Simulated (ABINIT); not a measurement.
## Quasiparticle gap of AlN (P6_3/mmc) in ABINIT

Aim: the G0W0 gap of AlN (P6_3/mmc) on LDA, step by step.

Program: ABINIT 10.8.3. Level of theory: LDA and many-body steps on it, plane waves. Results are calculated unless marked as measured.

Report form: the programs' logs are mostly left out.

## 1. The structure

It takes space group P6_3/mmc (No. 194, hexagonal). The conventional cell has a = 3.312 Å, b = 3.312 Å, c = 4.188 Å, α = 90.00°, β = 90.00°, γ = 120.00°. Nearest to Al lie 5 N at 1.91 to 2.09 Å. N has 5 Al at 1.91 to 2.09 Å nearest. Farther neighbours and most contacts between anions are not listed.

The cell and positions are those that the Materials Project relaxed with its own functionals (PBE, PBE+U or r2SCAN), kept fixed. This is not the form that AlN usually takes at ambient conditions.

## 2. Ground state

This step: ABINIT 10.8.3; DFT, LDA, plane waves, norm-conserving pseudopotentials.

The ground-state density comes first.

Contents of run.abi:

```
acell 3*1.0 Angstrom
rprim 
  3.312115741816 -0.000000000004 0.000000000000
  -1.656057870905 2.868376372688 0.000000000000
  0.000000000000 0.000000000000 4.187563000000
ntypat 2
znucl 13 7
natom 4
typat 1 1 2 2
xred 
  0.333333333333 0.666666666667 0.750000000000
  0.666666666667 0.333333333333 0.250000000000
  0.333333333333 0.666666666667 0.250000000000
  0.666666666667 0.333333333333 0.750000000000
pp_dirpath "pseudos"
pseudos "Al.upf, N.upf"
ecut 36
ngkpt 6 6 6
nshiftk 1
shiftk 0 0 0
kptopt 1
chksymbreak 0
nband 14
occopt 1
tolvrs 1e-10
nstep 60
prtwf 0
optforces 0
optstress 0
indata_prefix "in"
outdata_prefix "out"
tmpdata_prefix "tmp"
```

Started as:

```sh
OMP_NUM_THREADS=1 mpirun -n 4 abinit run.abi > log
```

Wall time 10 s (4 MPI ranks of Arm Neoverse V1, shared host); peak memory 0.29 GiB.

Numbers from this step:

```
total energy               : -698.5572 eV
gap                        : 3.298 eV
k of the valence top       : 0, 0, 0
k of the conduction bottom : 0, 0, 0
least direct gap           : 3.298 eV
```

The gap is direct, at Γ.

## 3. Bands along the symmetry lines

The cheap functional maps the bands first; the places of the edges decide which points the dearer methods must see.

Contents of run.abi:

```
acell 3*1.0 Angstrom
rprim 
  3.312115741816 -0.000000000004 0.000000000000
  -1.656057870905 2.868376372688 0.000000000000
  0.000000000000 0.000000000000 4.187563000000
ntypat 2
znucl 13 7
natom 4
typat 1 1 2 2
xred 
  0.333333333333 0.666666666667 0.750000000000
  0.666666666667 0.333333333333 0.250000000000
  0.333333333333 0.666666666667 0.250000000000
  0.666666666667 0.333333333333 0.750000000000
pp_dirpath "pseudos"
pseudos "Al.upf, N.upf"
ecut 36
iscf -2
irdden 1
kptopt 0
nkpt 75
kpt 
  0.00000000 0.00000000 0.00000000
  0.06250000 0.00000000 0.00000000
  0.12500000 0.00000000 0.00000000
  0.18750000 0.00000000 0.00000000
  0.25000000 0.00000000 0.00000000
  0.31250000 0.00000000 0.00000000
  0.37500000 0.00000000 0.00000000
  0.43750000 0.00000000 0.00000000
  0.50000000 0.00000000 0.00000000
  0.47916667 0.04166667 0.00000000
  0.45833333 0.08333333 0.00000000
  0.43750000 0.12500000 0.00000000
  0.41666666 0.16666666 0.00000000
  0.39583333 0.20833333 0.00000000
  0.37500000 0.25000000 0.00000000
  0.35416666 0.29166666 0.00000000
  0.33333333 0.33333333 0.00000000
  0.29166666 0.29166666 0.00000000
  0.25000000 0.25000000 0.00000000
  0.20833333 0.20833333 0.00000000
  0.16666666 0.16666666 0.00000000
  0.12500000 0.12500000 0.00000000
  0.08333333 0.08333333 0.00000000
  0.04166667 0.04166667 0.00000000
  0.00000000 0.00000000 0.00000000
  0.00000000 0.00000000 0.06250000
  0.00000000 0.00000000 0.12500000
  0.00000000 0.00000000 0.18750000
  0.00000000 0.00000000 0.25000000
  0.00000000 0.00000000 0.31250000
  0.00000000 0.00000000 0.37500000
  0.00000000 0.00000000 0.43750000
  0.00000000 0.00000000 0.50000000
  0.06250000 0.00000000 0.50000000
  0.12500000 0.00000000 0.50000000
  0.18750000 0.00000000 0.50000000
  0.25000000 0.00000000 0.50000000
  0.31250000 0.00000000 0.50000000
  0.37500000 0.00000000 0.50000000
  0.43750000 0.00000000 0.50000000
  0.50000000 0.00000000 0.50000000
  0.47916667 0.04166667 0.50000000
  0.45833333 0.08333333 0.50000000
  0.43750000 0.12500000 0.50000000
  0.41666666 0.16666666 0.50000000
  0.39583333 0.20833333 0.50000000
  0.37500000 0.25000000 0.50000000
  0.35416666 0.29166666 0.50000000
  0.33333333 0.33333333 0.50000000
  0.29166666 0.29166666 0.50000000
  0.25000000 0.25000000 0.50000000
  0.20833333 0.20833333 0.50000000
  0.16666666 0.16666666 0.50000000
  0.12500000 0.12500000 0.50000000
  0.08333333 0.08333333 0.50000000
  0.04166667 0.04166667 0.50000000
  0.00000000 0.00000000 0.50000000
  0.50000000 0.00000000 0.50000000
  0.50000000 0.00000000 0.43750000
  0.50000000 0.00000000 0.37500000
  0.50000000 0.00000000 0.31250000
  0.50000000 0.00000000 0.25000000
  0.50000000 0.00000000 0.18750000
  0.50000000 0.00000000 0.12500000
  0.50000000 0.00000000 0.06250000
  0.50000000 0.00000000 0.00000000
  0.33333333 0.33333333 0.50000000
  0.33333333 0.33333333 0.43750000
  0.33333333 0.33333333 0.37500000
  0.33333333 0.33333333 0.31250000
  0.33333333 0.33333333 0.25000000
  0.33333333 0.33333333 0.18750000
  0.33333333 0.33333333 0.12500000
  0.33333333 0.33333333 0.06250000
  0.33333333 0.33333333 0.00000000
istwfk *1
nband 15
nbdbuf 2
tolwfr 1e-08
nstep 40
prtwf 0
prtvol 0
indata_prefix "in"
outdata_prefix "out"
tmpdata_prefix "tmp"
```

It took 16 s on 4 MPI ranks; peak memory 0.29 GiB.

This step gave:

| Quantity | Value |
| --- | --- |
| gap | 3.298 eV |
| k of the valence top | 0, 0, 0 |
| k of the conduction bottom | 0, 0, 0 |
| least direct gap | 3.298 eV |

The gap is 3.298 eV, as in the run before at this level.

Electronic bands along the path, in eV, zero at the top of the highest filled band; v1 is the highest filled band, c1 the lowest empty one:

| point | v4 | v3 | v2 | v1 | c1 | c2 | c3 | c4 |
| --- | --- | --- | --- | --- | --- | --- | --- | --- |
| Γ | -3.27 | -1.60 | -1.60 | 0.00 | 3.30 | 4.26 | 8.08 | 8.08 |
| halfway | -3.98 | -3.21 | -1.44 | -1.11 | 4.64 | 5.98 | 7.59 | 8.71 |
| M | -4.49 | -4.32 | -2.89 | -1.46 | 3.74 | 7.01 | 7.12 | 9.15 |
| halfway | -4.49 | -4.27 | -3.08 | -2.02 | 4.87 | 5.85 | 7.89 | 8.76 |
| K | -4.53 | -3.76 | -3.76 | -2.54 | 5.13 | 6.07 | 8.62 | 8.62 |
| halfway | -4.93 | -2.99 | -1.74 | -1.42 | 5.23 | 6.51 | 7.08 | 7.65 |
| Γ | -3.27 | -1.60 | -1.60 | 0.00 | 3.30 | 4.26 | 8.08 | 8.08 |
| halfway | -3.04 | -1.86 | -1.86 | -1.38 | 4.39 | 4.91 | 7.84 | 7.84 |
| A | -2.47 | -2.47 | -2.47 | -2.47 | 5.59 | 5.59 | 8.29 | 8.29 |
| halfway | -2.89 | -2.89 | -1.87 | -1.87 | 5.29 | 5.29 | 8.92 | 8.92 |
| L | -3.25 | -3.25 | -1.74 | -1.74 | 4.98 | 4.98 | 9.13 | 9.13 |
| halfway | -4.33 | -4.33 | -1.12 | -1.12 | 5.74 | 5.74 | 8.84 | 8.84 |
| H | -5.16 | -5.16 | -0.81 | -0.81 | 6.77 | 6.77 | 7.96 | 7.96 |
| halfway | -3.44 | -3.44 | -1.53 | -1.53 | 5.52 | 5.52 | 8.83 | 8.83 |
| A | -2.47 | -2.47 | -2.47 | -2.47 | 5.59 | 5.59 | 8.29 | 8.29 |
| jump to L | -3.25 | -3.25 | -1.74 | -1.74 | 4.98 | 4.98 | 9.13 | 9.13 |
| halfway | -4.16 | -3.43 | -2.08 | -1.50 | 4.39 | 4.96 | 8.95 | 9.87 |
| M | -4.49 | -4.32 | -2.89 | -1.46 | 3.74 | 7.01 | 7.12 | 9.15 |
| jump to H | -5.16 | -5.16 | -0.81 | -0.81 | 6.77 | 6.77 | 7.96 | 7.96 |
| halfway | -6.11 | -3.53 | -1.91 | -1.91 | 6.20 | 6.32 | 8.47 | 8.47 |
| K | -4.53 | -3.76 | -3.76 | -2.54 | 5.13 | 6.07 | 8.62 | 8.62 |

## 4. Empty states on the mesh, 3×3×2 mesh, 28 bands

The sums over transitions need many empty states on a uniform mesh; this step solves for them.

Contents of run.abi:

```
acell 3*1.0 Angstrom
rprim 
  3.312115741816 -0.000000000004 0.000000000000
  -1.656057870905 2.868376372688 0.000000000000
  0.000000000000 0.000000000000 4.187563000000
ntypat 2
znucl 13 7
natom 4
typat 1 1 2 2
xred 
  0.333333333333 0.666666666667 0.750000000000
  0.666666666667 0.333333333333 0.250000000000
  0.333333333333 0.666666666667 0.250000000000
  0.666666666667 0.333333333333 0.750000000000
pp_dirpath "pseudos"
pseudos "Al.upf, N.upf"
ecut 36
ngkpt 3 3 2
nshiftk 1
shiftk 0 0 0
kptopt 1
chksymbreak 0
iscf -2
irdden 1
istwfk *1
nband 28
nbdbuf 4
tolwfr 1e-09
nstep 60
prtvol 0
indata_prefix "in"
outdata_prefix "out"
tmpdata_prefix "tmp"
```

Wall time 4.8 s (4 MPI ranks); peak memory 0.24 GiB.

This step gave:

| Quantity | Value |
| --- | --- |
| gap | 3.298 eV |
| k of the valence top | 0, 0, 0 |
| k of the conduction bottom | 0, 0, 0 |
| least direct gap | 3.298 eV |
| k points computed | 6 |
| lowest point of the top converged band, above the valence top | 22.00 eV |

On this mesh the gap is 3.298 eV.

## 5. Screening, 3×3×2 mesh, 24 bands, screening to 87.1 eV

The RPA dielectric matrix is built and inverted for each q.

This step: RPA screening on LDA, plane waves, norm-conserving pseudopotentials.

run.abi, as its differences from that of step 4:

```diff
@@ -22,10 +22,11 @@
 chksymbreak 0
-iscf -2
-irdden 1
 istwfk *1
-nband 28
-nbdbuf 4
-tolwfr 1e-09
-nstep 60
-prtvol 0
+occopt 1
+irdwfk 1
+optdriver 3
+nband 24
+ecuteps 3.2
+inclvkb 2
+awtr 1
+symchi 1
 indata_prefix "in"
```

The job ended after 3 s (4 MPI ranks; peak memory 0.1 GiB).

This step gave:

```
ε∞ with local fields, on this mesh, along the program's q direction : 4.893
the same without local fields                                       : 5.232
plasma frequency                                                    : 23.55 eV
plane waves in the screening matrix                                 : 73
```

Local fields lower ε∞ by 6 %. On a Γ-centred mesh this coarse the value itself is usually too large, while a short band sum pulls it down.

## 6. Self-energy, 3×3×2 mesh, 24 bands, screening to 87.1 eV

The self-energy is evaluated for the states that the input lists, and the levels follow from it, in one-shot runs by the linearised quasiparticle equation.

This step: G0W0 on LDA, plane waves, norm-conserving pseudopotentials.

run.abi, as its differences from that of step 5:

```diff
@@ -25,8 +25,15 @@
 irdwfk 1
-optdriver 3
+optdriver 4
 nband 24
+gwcalctyp 0
+ecutsigx 36
+symsigma 1
+nkptgw 1
+kptgw 
+  0.0000000000 0.0000000000 0.0000000000
+bdgw 
+  6 10
 ecuteps 3.2
-inclvkb 2
-awtr 1
-symchi 1
+irdscr 1
+ppmodel 1
 indata_prefix "in"
```

Elapsed: 2.4 s, on 4 MPI ranks; peak memory 0.11 GiB.

Numbers from this step:

* G0W0 gap on the points computed: 4.409 eV
* starting gap on the mesh: 3.298 eV
* k of the valence top: 0, 0, 0
* k of the conduction bottom: 0, 0, 0
* Z at the valence top: 0.799
* Z at the conduction bottom: 0.826
* least direct G0W0 gap on the computed points: 4.409 eV

The gap on the mesh goes from 3.30 eV to 4.41 eV, a correction of +1.11 eV.

Limits: finite bands, cutoff and mesh; coarse k mesh. v1 is the top filled band, c1 the lowest empty one. Levels before and after the correction, in eV, zero at the valence-band top of each column:

```csv
,conduction bottom,valence top
Kohn-Sham,3.30,0.00
G0W0,4.41,0.00
```

```csv
,level,energy (eV)
Kohn-Sham,Γ v3-v2,-1.602
Kohn-Sham,Γ v1,0.000
Kohn-Sham,Γ c1,3.298
Kohn-Sham,Γ c2,4.261
G0W0,Γ v3-v2,-1.857
G0W0,Γ v1,0.000
G0W0,Γ c1,4.409
G0W0,Γ c2,5.503
```

## 7. Where the time went

Times are wall times on 4 MPI ranks of Arm Neoverse V1, shared host, good to a factor of about two.

```
                          step   time  share  memory (GiB)
                  ground state   10 s   28 %          0.29
bands along the symmetry lines   16 s   44 %          0.29
      empty states on the mesh  4.8 s   13 %          0.24
                     screening    3 s    8 %           0.1
                   self-energy  2.4 s    7 %          0.11
```

## 8. Results

- LDA gap: 3.30 eV, direct
- G0W0 gap on the mesh: 4.41 eV
- GW settings: 3×3×2 mesh, 24 bands, screening to 87.1 eV, Godby-Needs plasmon pole
- known limits: not at the basis limit; coarse k mesh

What this shows: G0W0 moves the gap on the mesh from 3.30 eV to 4.41 eV (+1.11 eV), with Z of 0.80 and 0.83 at the edges. Local fields lower the RPA ε∞ on this mesh from 5.23 to 4.89; a Γ-centred mesh this coarse tends to raise both, most where the direct gap is narrow, while a short band sum lowers them. Only 1 of the mesh's irreducible points was corrected, so a valley elsewhere could overtake. The dearest step here is «bands along the symmetry lines». Bands and cutoff are finite, so the gap is not at the basis limit. The miss can reach some tenths of an eV and take either sign; the mesh is an error of its own. In the G0W0 run levels were corrected at 1 k point alone, so a gap called «on the mesh» is the least over those, and an edge elsewhere would be missed. The 3×3×2 mesh is coarse for this cell, which bears on the long-range parts of exchange and screening.

[Paths, hosts, dates, memory and timing lines, banners, echoed tables and standing remarks are left out of the program output.]

[Logs are printed without paths, hosts, clocks, repeated set-up lines and the standing remarks that a program may print on its own settings, such as how far it seeks lower states.]

[Runs of the session that timed out or met a known fault of the program may be left out.]

[Hosts, paths, dates, database ids (printed as entryN), source tags and the programs' standing remarks are cut or masked in the printed files.]

[G0W0 gaps are taken among the corrected bands and points alone; a level outside them can change the order at an edge.]

[Where the unnamed code stands beside ABINIT at settings called matched, ABINIT's density can come from a denser mesh and the files from another edition; pairs whose starting gaps differed by over 0.03 eV were left out, so agreement reads better than it is.]
